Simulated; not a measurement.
## SiNi: which magnetic order is lowest

A self-consistent run ends on one state, which hangs on the start. Several orders of SiNi are therefore started and their energies compared.

Main program and level: unnamed code; PBEsol; plane-wave spin-polarised DFT, collinear, default PAW files, self-consistent single point.

## Step 1: The structure

Symmetry: Pnma, No. 62, orthorhombic system. The conventional cell has a = 5.173 Å, b = 3.338 Å, c = 5.605 Å, α = 90.00°, β = 90.00°, γ = 90.00°. Nearest to Si lie 6 Ni at 2.28 to 2.40 Å. Nearest to Ni lie 6 Si at 2.28 to 2.40 Å. Farther neighbours are not listed.

## Step 2: Run 1 (ferro ++++)

The first start has every moment pointing the same way.

The input, input.yaml:

```yaml
crystal:
  lattice:
    - [5.1731, 0.0, 0.0]
    - [0.0, 3.3381, 0.0]
    - [0.0, 0.0, 5.6049]
  atoms:
    - { symbol: Si, position: [0.32128, 0.75, 0.0825] }
    - { symbol: Si, position: [0.17872, 0.25, 0.5825] }
    - { symbol: Si, position: [0.82128, 0.75, 0.4175] }
    - { symbol: Si, position: [0.67872, 0.25, 0.9175] }
    - { symbol: Ni, position: [0.00779, 0.25, 0.18752], spin: 1.0 }
    - { symbol: Ni, position: [0.49221, 0.75, 0.68752], spin: 1.0 }
    - { symbol: Ni, position: [0.50779, 0.25, 0.31248], spin: 1.0 }
    - { symbol: Ni, position: [0.99221, 0.75, 0.81248], spin: 1.0 }
magnetization:
  spin_polarized: true
kpoints:
  mp_grid: { grid: [10, 14, 8] }
hamiltonian:
  xc: pbesol
scf:
  occupations: { method: fermi_dirac, width: 0.05 }
  lower_state_search: "off"
checkpoint:
  write: ground.run
  compress: false
  write_wavefunctions: false
  write_every: 100000
```

Run with:

```bash
> dft run input.yaml --threads 4 --pin off --max-ram 15360MiB --backend cpu --events-out ev --progress --plain --runs-dir out
```

Numbers of over 12 decimals in the logs are rounded to 6 here.

The log of the run:

```text
Engine: dft, aarch64-unknown-linux-gnu
Pseudopotentials: kind: paw
Pseudopotential: Si, paw, valence charge 4, recommended cutoff 420 eV (normal), Si.paw
Pseudopotential: Ni, paw, valence charge 18, recommended cutoff 420 eV (normal), Ni.paw
Functional definition: PBEsol
  exchange = pbesol_x
  correlation = pbesol_c
Crystal: 8 atoms, lattice volume = 96.787 Å³
Basis set: ecut = 420 eV, 1905 PW (Γ)
Bands: 56, of which v1, the nominal top of the filled ones, is band 44 counted from 1 (43 counted from 0)
Symmetry: 8 space group operations
Space group: Pnma (ITA 62), of the structure as read, at distance tolerance 4.6e-5 Å
Magnetic group: BNS 62.441 (UNI 539), of the structure as read, at distance tolerance 4.6e-5 Å
k-points: 240 of 1120
Non-local potential: Si, projectors of the file, l = 0: 2, l = 1: 2, l = 2: 2
Non-local potential: Ni, projectors of the file, l = 0: 3, l = 1: 2, l = 2: 3, l = 3: 1
PAW form: soft (Blöchl's): semilocal exchange-correlation on the pseudo side does not see the compensation charge
PAW frozen core: Si, regenerated for the run's functional, and the local potential with it (the file was generated under x = pbe(κ = 0.804, μ = 0.219515), c = pbe(β = 0.066725))
PAW frozen core: Ni, regenerated for the run's functional, and the local potential with it (the file was generated under x = pbe(κ = 0.804, μ = 0.219515), c = pbe(β = 0.066725))
PAW one-centre angular grid: Si, 110 points (default); XC on 64 Gauss nodes
PAW one-centre angular grid: Ni, 590 points (default); XC on 64 Gauss nodes
Initial density: superposition of atomic densities (chi_scale 0.1, normalization cell)
Starting moments: Σ|m| = 4 μB on 4 of 8 sites
Initial wavefunctions: pseudopotential atomic-orbital guess
Functional: x = pbesol(κ = 0.804, μ = 0.123457), c = pbesol(β = 0.046)
SCF iter   1: F=—  HF=-25711.364499 eV  |F-HF|=—  |Δ(HF+E_count)|=         —  Δρ=1.12e-1 (↑4.09e-2 ↓1.12e-1)  dr2=7.88e0  dr2_m=4.63e0  M=0.430 μB ∫|m|=1.019 μB  β_m=0.30  ethr=3.10e-3  ⟨swp⟩=6.4  Hψ=102196  notcnv=0  defer=102
preconditioner: auto → Kerker (q_TF=auto, 2.685 Å⁻¹)  [metal: Δε(μ)=0.004 eV  Ē_g=8.448 eV  σ=0.050 eV  W_gap=0.02  n_scr=38 (ndim 8)  ℏωp=28.2 eV  f_vac=0.000  D(μ)=1.89/eV (n_scr^D=8)]
spin=Collinear: Kerker preconditioning applied to the charge; magnetization (m = ρ↑ − ρ↓) channel mixes plain (no charge-response kernel on spin).
SCF iter   2: F=—  HF=-25710.878194 eV  |F-HF|=—  |Δ(HF+E_count)|=   4.86e-1  Δρ=6.19e-2 (↑6.19e-2 ↓4.88e-2)  dr2=1.37e0  dr2_m=2.41e0  M=0.409 μB ∫|m|=0.951 μB  β_m=0.30  ethr=3.10e-3  ⟨swp⟩=2.2  Hψ=43341  notcnv=0  defer=1941
SCF iter   3: F=—  HF=-25710.737856 eV  |F-HF|=—  |Δ(HF+E_count)|=   1.40e-1  Δρ=5.04e-2 (↑3.60e-2 ↓5.04e-2)  dr2=1.32e0  dr2_m=1.50e0  M=0.293 μB ∫|m|=0.758 μB  β_m=0.30  ethr=1.56e-3  ⟨swp⟩=2.2  Hψ=36588  notcnv=0  defer=1925
SCF iter   4: F=—  HF=-25710.417608 eV  |F-HF|=—  |Δ(HF+E_count)|=   3.20e-1  Δρ=3.87e-2 (↑3.87e-2 ↓2.28e-2)  dr2=1.93e-1  dr2_m=8.27e-1  M=0.273 μB ∫|m|=0.671 μB  β_m=0.30  ethr=1.50e-3  ⟨swp⟩=2.5  Hψ=44805  notcnv=0  defer=1896
SCF iter   5: F=—  HF=-25710.476424 eV  |F-HF|=—  |Δ(HF+E_count)|=   5.88e-2  Δρ=2.83e-2 (↑2.83e-2 ↓2.05e-2)  dr2=5.01e-2  dr2_m=5.24e-1  M=0.208 μB ∫|m|=0.544 μB  β_m=0.30  ethr=2.19e-4  ⟨swp⟩=2.1  Hψ=33279  notcnv=0  defer=1849
SCF iter   6: F=—  HF=-25710.508243 eV  |F-HF|=—  |Δ(HF+E_count)|=   3.18e-2  Δρ=1.93e-2 (↑1.91e-2 ↓1.93e-2)  dr2=8.83e-4  dr2_m=3.27e-1  M=0.161 μB ∫|m|=0.445 μB  β_m=0.30  ethr=5.69e-5  ⟨swp⟩=2.5  Hψ=44269  notcnv=0  defer=1849
SCF iter   7: F=—  HF=-25710.528035 eV  |F-HF|=—  |Δ(HF+E_count)|=   1.98e-2  Δρ=1.64e-2 (↑1.42e-2 ↓1.64e-2)  dr2=2.56e-3  dr2_m=2.07e-1  M=0.125 μB ∫|m|=0.363 μB  β_m=0.30  ethr=1.00e-6  ⟨swp⟩=2.0  Hψ=44171  notcnv=0  defer=1849
SCF iter   8: F=—  HF=-25710.543539 eV  |F-HF|=—  |Δ(HF+E_count)|=   1.55e-2  Δρ=1.29e-2 (↑1.14e-2 ↓1.29e-2)  dr2=1.44e-3  dr2_m=1.31e-1  M=0.098 μB ∫|m|=0.297 μB  β_m=0.30  ethr=1.00e-6  ⟨swp⟩=2.0  Hψ=49334  notcnv=0  defer=1849
Mixer restart at iter 8: flushing history
spin-set hold released at iteration 8 (site moments contracting): the magnetisation degrees of freedom join the quasi-Newton model from the next iteration; the mixer history was flushed
SCF iter   9: F=—  HF=-25710.551198 eV  |F-HF|=—  |Δ(HF+E_count)|=   7.66e-3  Δρ=1.00e-2 (↑9.31e-3 ↓1.00e-2)  dr2=3.87e-4  dr2_m=8.27e-2  M=0.078 μB ∫|m|=0.243 μB  β_m=0.56  ethr=1.00e-6  ⟨swp⟩=2.0  Hψ=34784  notcnv=0  defer=1845
SCF iter  10: F=—  HF=-25710.564987 eV  |F-HF|=—  |Δ(HF+E_count)|=   1.38e-2  Δρ=3.05e-3 (↑1.69e-4 ↓3.05e-3)  dr2=5.41e-3  dr2_m=2.19e-3  M=0.011 μB ∫|m|=0.051 μB  β_m=0.48  ethr=4.40e-7  ⟨swp⟩=2.8  Hψ=52411  notcnv=0  defer=1838
SCF iter  11: F=—  HF=-25710.564558 eV  |F-HF|=—  |Δ(HF+E_count)|=   4.29e-4  Δρ=7.10e-4 (↑7.10e-4 ↓4.13e-4)  dr2=5.66e-4  dr2_m=7.93e-5  M=-0.001 μB ∫|m|=0.018 μB  β_m=0.64  ethr=4.40e-7  ⟨swp⟩=2.4  Hψ=50588  notcnv=0  defer=1830
SCF iter  12: F=—  HF=-25710.564676 eV  |F-HF|=—  |Δ(HF+E_count)|=   1.18e-4  Δρ=4.68e-4 (↑4.68e-4 ↓2.56e-4)  dr2=2.93e-4  dr2_m=2.13e-5  M=0.000 μB ∫|m|=0.009 μB  β_m=0.82  ethr=4.40e-7  ⟨swp⟩=1.4  Hψ=28541  notcnv=0  defer=1830
SCF iter  13: F=—  HF=-25710.564672 eV  |F-HF|=—  |Δ(HF+E_count)|=   4.38e-6  Δρ=3.70e-5 (↑3.70e-5 ↓2.19e-5)  dr2=2.39e-6  dr2_m=8.81e-8  M=0.000 μB ∫|m|=0.001 μB  β_m=0.75  ethr=3.33e-7  ⟨swp⟩=1.5  Hψ=29233  notcnv=0  defer=1830
SCF iter  14: F=—  HF=-25710.564671 eV  |F-HF|=—  |Δ(HF+E_count)|=   2.93e-7  Δρ=2.72e-5 (↑1.68e-5 ↓2.72e-5)  dr2=1.12e-6  dr2_m=4.25e-8  M=0.000 μB ∫|m|=0.000 μB  β_m=0.87  ethr=2.71e-9  ⟨swp⟩=2.1  Hψ=38346  notcnv=0  defer=1830
iter 15 did not close the SCF: its close was put off for a magnetic moment that had not settled (scf_convergence_deferred on its scf_iter line)
SCF iter  15: F=-25710.564671 eV  HF=-25710.564671 eV  |F-HF|=6.67e-8  |Δ(HF+E_count)|=   1.24e-8  Δρ=8.32e-6 (↑4.60e-6 ↓8.32e-6)  dr2=9.63e-8  dr2_m=4.47e-9  M=0.000 μB ∫|m|=0.000 μB  β_m=0.81  ethr=1.14e-10  ⟨swp⟩=2.0  Hψ=67620  notcnv=0
SCF iter  16: F=-25710.564671 eV  HF=-25710.564671 eV  |F-HF|=1.97e-9  |Δ(HF+E_count)|=   1.67e-9  Δρ=1.30e-6 (↑9.15e-7 ↓1.30e-6)  dr2=2.86e-9  dr2_m=7.03e-11  M=-0.000 μB ∫|m|=0.000 μB  ethr=1.09e-10  ⟨swp⟩=1.1  Hψ=57451  notcnv=0
WARN: the starting moments were not kept: the SCF closed with an absolute magnetisation of 1.7e-5 μB, where they sum to 4 μB in size (4 sites). That is at most 0.1 of that sum. Measured as dr2_m measures the in/out step, that magnetisation stands 6.0e-11 eV from none, at or under the dr2_threshold of 1.0e-7 eV: it is no larger than a step whose dr2_m would equal this threshold. The system may hold no moment; this SCF [...]
SCF 1 converged in 16 iterations: F = -25710.564671 eV  dr2 = 2.86e-9
  greatest PAW one-centre occupation: 1.001 electrons in one spin orbital (limit 2), on the Ni atom at site 6 (counted from 0), in its partial waves of l = 1
SCF converged after 16 iterations
Magnetization: -0.0000 μB (44.0000 up, 44.0000 down)
Absolute magnetization: 0.0000 μB (∫|ρ↑−ρ↓|, with the PAW one-centre terms)
Spin contamination: 0.0000 ħ² per cell (⟨S²⟩ above its minimum at these occupations)
Per-site moments (μB) at R_I (Å): [(-5.623299453394483e-7, 0.939591), (-5.623299453036398e-7, 0.939591), (-5.623299454406997e-7, 0.939591), (-5.623299455178325e-7, 0.939591), (1.72905183659418e-6, 0.939591), (1.729051836400372e-6, 0.939591), (1.7290518363504792e-6, 0.939591), (1.7290518364352331e-6, 0.939591)]
Free energy (F): -25710.564671 eV
Harris-Foulkes:  -25710.564671 eV  (|F-HF|=1.97e-9)
Internal energy: -25710.548330 eV  (E = F + TS)
E sigma→0 (E₀):  -25710.556500 eV
Entropy (-TS):   -0.016342 eV (-2.043 meV/atom)
Fermi energy:    14.631064 eV
--- Per-component energies (eV) ---
  E_band       = -1306.978378
  E_kinetic    = 1311.805347
  E_local      = -17841.714228  (includes V_loc(G=0)·N_el)
  E_nonlocal   = 2640.825016
  E_hartree    = 7661.216964
  E_xc         = -566.443816
  E_vxc        = -637.640208  (∫ρ·V_xc dr)
  E_paw        = -8374.039618  (= ΣΔE_a)
  E_vpaw       = -2102.680947  (= ΣTr[D̂ρ^β])
  E_aug_tail   = 0.002147  (compensation charges beyond the density's cutoff)
  E_ewald      = -10543.115540
  E_core_change = 0.915398  (= ΣΔE_core)
  E_smearing   = -0.016342  (= −TS)
  E_closure    = 0.000000  (closes the sum)
  Σ components = -25710.564671   (vs F -25710.564671, Δ=0.00e0)
```

The job ended after 64 s (4 threads of Arm Neoverse V2, shared host; peak memory 1.7 GiB).

The site moment vanishes on all atoms.

The run ends non-magnetic by the rule used here (no moment over 0.15 μB; the largest is 0.000).

## Step 3: Start 2: antiferro ++−−

Now an order with opposed moments, at the same cutoff and smearing.

Edit input.yaml of step 2 so:

```diff
@@ -12,4 +12,4 @@
     - { symbol: Ni, position: [0.49221, 0.75, 0.68752], spin: 1.0 }
-    - { symbol: Ni, position: [0.50779, 0.25, 0.31248], spin: 1.0 }
-    - { symbol: Ni, position: [0.99221, 0.75, 0.81248], spin: 1.0 }
+    - { symbol: Ni, position: [0.50779, 0.25, 0.31248], spin: -1.0 }
+    - { symbol: Ni, position: [0.99221, 0.75, 0.81248], spin: -1.0 }
 magnetization:
```

The log of the run:

```text
[...]
Crystal: 8 atoms, lattice volume = 96.787 Å³
Basis set: ecut = 420 eV, 1905 PW (Γ)
Bands: 56, of which v1, the nominal top of the filled ones, is band 44 counted from 1 (43 counted from 0)
Symmetry: 4 space group operations
[...]
k-points: 240 of 1120 (time reversal used)
[...]
Starting moments: Σ|m| = 4 μB on 4 of 8 sites
Starting magnetic order: antiferromagnet; an inversion exchanges its spin sublattices: spin-degenerate at every k-point
[...]
SCF iter   1: F=—  HF=-25711.411719 eV  |F-HF|=—  |Δ(HF+E_count)|=         —  Δρ=8.13e-2 (↑8.13e-2 ↓8.13e-2)  dr2=7.82e0  dr2_m=4.21e0  M=0.000 μB ∫|m|=0.993 μB  β_m=0.30  ethr=3.10e-3  ⟨swp⟩=5.8  Hψ=99682  notcnv=0  defer=268
[...]
SCF iter  18: F=-25710.564671 eV  HF=-25710.564671 eV  |F-HF|=5.46e-11  |Δ(HF+E_count)|=   1.30e-9  Δρ=4.22e-7 (↑3.19e-7 ↓4.22e-7)  dr2=2.26e-10  dr2_m=4.04e-11  M=-0.000 μB ∫|m|=0.000 μB  ethr=1.58e-11  ⟨swp⟩=1.0  Hψ=65899  notcnv=0
[...]
SCF 1 converged in 18 iterations: F = -25710.564671 eV  dr2 = 2.26e-10
[...]
SCF converged after 18 iterations
Magnetization: -0.0000 μB (44.0000 up, 44.0000 down)
Absolute magnetization: 0.0000 μB (∫|ρ↑−ρ↓|, with the PAW one-centre terms)
[...]
Per-site moments (μB) at R_I (Å): [(2.080824138880344e-7, 0.939591), (2.0808241392328443e-7, 0.939591), (-1.3406261682233898e-7, 0.939591), (-1.3406261709786067e-7, 0.939591), (7.509773738341593e-7, 0.939591), (7.509773739048512e-7, 0.939591), (-1.069850384830408e-6, 0.939591), (-1.069850384831775e-6, 0.939591)]
Free energy (F): -25710.564671 eV
[...]
Internal energy: -25710.548330 eV  (E = F + TS)
E sigma→0 (E₀):  -25710.556500 eV
Entropy (-TS):   -0.016342 eV (-2.043 meV/atom)
Fermi energy:    14.631074 eV
[...]
```

Elapsed: 1.9 min, on 4 threads; peak memory 1.8 GiB.

The site moment vanishes on all atoms.

The run ends non-magnetic by the rule used here (no moment over 0.15 μB; the largest is 0.000).

## Step 4: Order 3, typed as antiferro +−−+

The density is converged from the given moments; the state reached depends on that start.

input.yaml, the sections that differ from step 3:

```yaml
crystal:
  lattice:
    - [5.1731, 0.0, 0.0]
    - [0.0, 3.3381, 0.0]
    - [0.0, 0.0, 5.6049]
  atoms:
    - { symbol: Si, position: [0.32128, 0.75, 0.0825] }
    - { symbol: Si, position: [0.17872, 0.25, 0.5825] }
    - { symbol: Si, position: [0.82128, 0.75, 0.4175] }
    - { symbol: Si, position: [0.67872, 0.25, 0.9175] }
    - { symbol: Ni, position: [0.00779, 0.25, 0.18752], spin: 1.0 }
    - { symbol: Ni, position: [0.49221, 0.75, 0.68752], spin: -1.0 }
    - { symbol: Ni, position: [0.50779, 0.25, 0.31248], spin: -1.0 }
    - { symbol: Ni, position: [0.99221, 0.75, 0.81248], spin: 1.0 }
# magnetization, kpoints, hamiltonian, scf, checkpoint: as in step 3
```

The log of the run:

```text
[...]
Crystal: 8 atoms, lattice volume = 96.787 Å³
Basis set: ecut = 420 eV, 1905 PW (Γ)
Bands: 56, of which v1, the nominal top of the filled ones, is band 44 counted from 1 (43 counted from 0)
[... 1 set-up line left out ...]
[...]
k-points: 336 of 1120
[...]
Starting moments: Σ|m| = 4 μB on 4 of 8 sites
[...]
Free energy (F): -25710.564671 eV
[...]
Internal energy: -25710.548330 eV  (E = F + TS)
E sigma→0 (E₀):  -25710.556500 eV
Entropy (-TS):   -0.016342 eV (-2.043 meV/atom)
Fermi energy:    14.631073 eV
[...]
[key lines of the parts left out:]
SCF converged after 18 iterations
Magnetization: 0.0000 μB (44.0000 up, 44.0000 down)
```

Elapsed: 93 s, on 4 threads; peak memory 2.2 GiB.

The site moment vanishes on all atoms.

The run ends non-magnetic by the rule used here (no moment over 0.15 μB; the largest is 0.000).

## Step 5: Order 4, typed as antiferro q=(1/2,0,0) +−+−+−+−

Wavevectors q are in fractions of the reciprocal vectors of the first cell as typed.

The cell is doubled to 16 atoms to hold this order.

The input, input.yaml:

```yaml
crystal:
  lattice:
    - [10.3462, 0.0, 0.0]
    - [0.0, 3.3381, 0.0]
    - [0.0, 0.0, 5.6049]
  atoms:
    - { symbol: Si, position: [0.16064, 0.75, 0.0825] }
    - { symbol: Si, position: [0.66064, 0.75, 0.0825] }
    - { symbol: Si, position: [0.08936, 0.25, 0.5825] }
    - { symbol: Si, position: [0.58936, 0.25, 0.5825] }
    - { symbol: Si, position: [0.41064, 0.75, 0.4175] }
    - { symbol: Si, position: [0.91064, 0.75, 0.4175] }
    - { symbol: Si, position: [0.33936, 0.25, 0.9175] }
    - { symbol: Si, position: [0.83936, 0.25, 0.9175] }
    - { symbol: Ni, position: [0.003895, 0.25, 0.18752], spin: 1.0 }
    - { symbol: Ni, position: [0.503895, 0.25, 0.18752], spin: -1.0 }
    - { symbol: Ni, position: [0.246105, 0.75, 0.68752], spin: 1.0 }
    - { symbol: Ni, position: [0.746105, 0.75, 0.68752], spin: -1.0 }
    - { symbol: Ni, position: [0.253895, 0.25, 0.31248], spin: 1.0 }
    - { symbol: Ni, position: [0.753895, 0.25, 0.31248], spin: -1.0 }
    - { symbol: Ni, position: [0.496105, 0.75, 0.81248], spin: 1.0 }
    - { symbol: Ni, position: [0.996105, 0.75, 0.81248], spin: -1.0 }
magnetization:
  spin_polarized: true
kpoints:
  mp_grid: { grid: [5, 14, 8] }
hamiltonian:
  xc: pbesol
scf:
  occupations: { method: fermi_dirac, width: 0.05 }
  lower_state_search: "off"
checkpoint:
  write: ground.run
  compress: false
  write_wavefunctions: false
  write_every: 100000
```

The log of the run:

```text
[...]
Crystal: 16 atoms, lattice volume = 193.574 Å³
Basis set: ecut = 420 eV, 3807 PW (Γ)
Bands: 111, of which v1, the nominal top of the filled ones, is band 88 counted from 1 (87 counted from 0)
[... 1 set-up line left out ...]
[...]
k-points: 168 of 560
[...]
Starting moments: Σ|m| = 8 μB on 8 of 16 sites
[...]
Free energy (F): -51421.129343 eV
[...]
Internal energy: -51421.096659 eV  (E = F + TS)
E sigma→0 (E₀):  -51421.113001 eV
Entropy (-TS):   -0.032683 eV (-2.043 meV/atom)
Fermi energy:    14.631073 eV
[...]
[key lines of the parts left out:]
SCF converged after 19 iterations
Magnetization: 0.0000 μB (88.0000 up, 88.0000 down)
```

Run time: 2 min. Hardware: 4 threads; peak memory 3.6 GiB.

The run ends non-magnetic by the rule used here (no moment over 0.15 μB; the largest is 0.000).

## Step 6: Summary of results

| Property | Result |
| --- | --- |
| lowest state found | non-magnetic |
| starts that kept a moment | 0 of 4 |

What this shows: None of the 4 starts keeps a moment, so these runs find no magnetism at this level; orders in larger cells may still exist. The runs' energies spread over under 0.001 meV an atom.

Caveats: Only free energies at a smearing of 0.05 eV are compared; with states at the Fermi level the differences shift at zero width. Only the starts of this study were tried, which is no proof of the ground state: further patterns and wavevectors are not in the ranking. The cell is a database entry; whether it is the phase that this substance takes at low temperature was not checked, so the results belong to this structure alone. The program's own search for lower states was off in the run that this rests on.

[Logs and program files are shortened in this print: banners, set-up blocks, solver, clock and traceback lines can be left out without a mark of their own.]

[Logs are printed without paths, hosts, clocks, repeated set-up lines and the standing remarks that a program may print on its own settings, such as how far it seeks lower states.]

[Hosts, paths, dates, database ids (printed as entryN), source tags and the programs' standing remarks are cut or masked in the printed files.]

[Where a cell is said to come from a database of computed structures, the database is the Materials Project.]
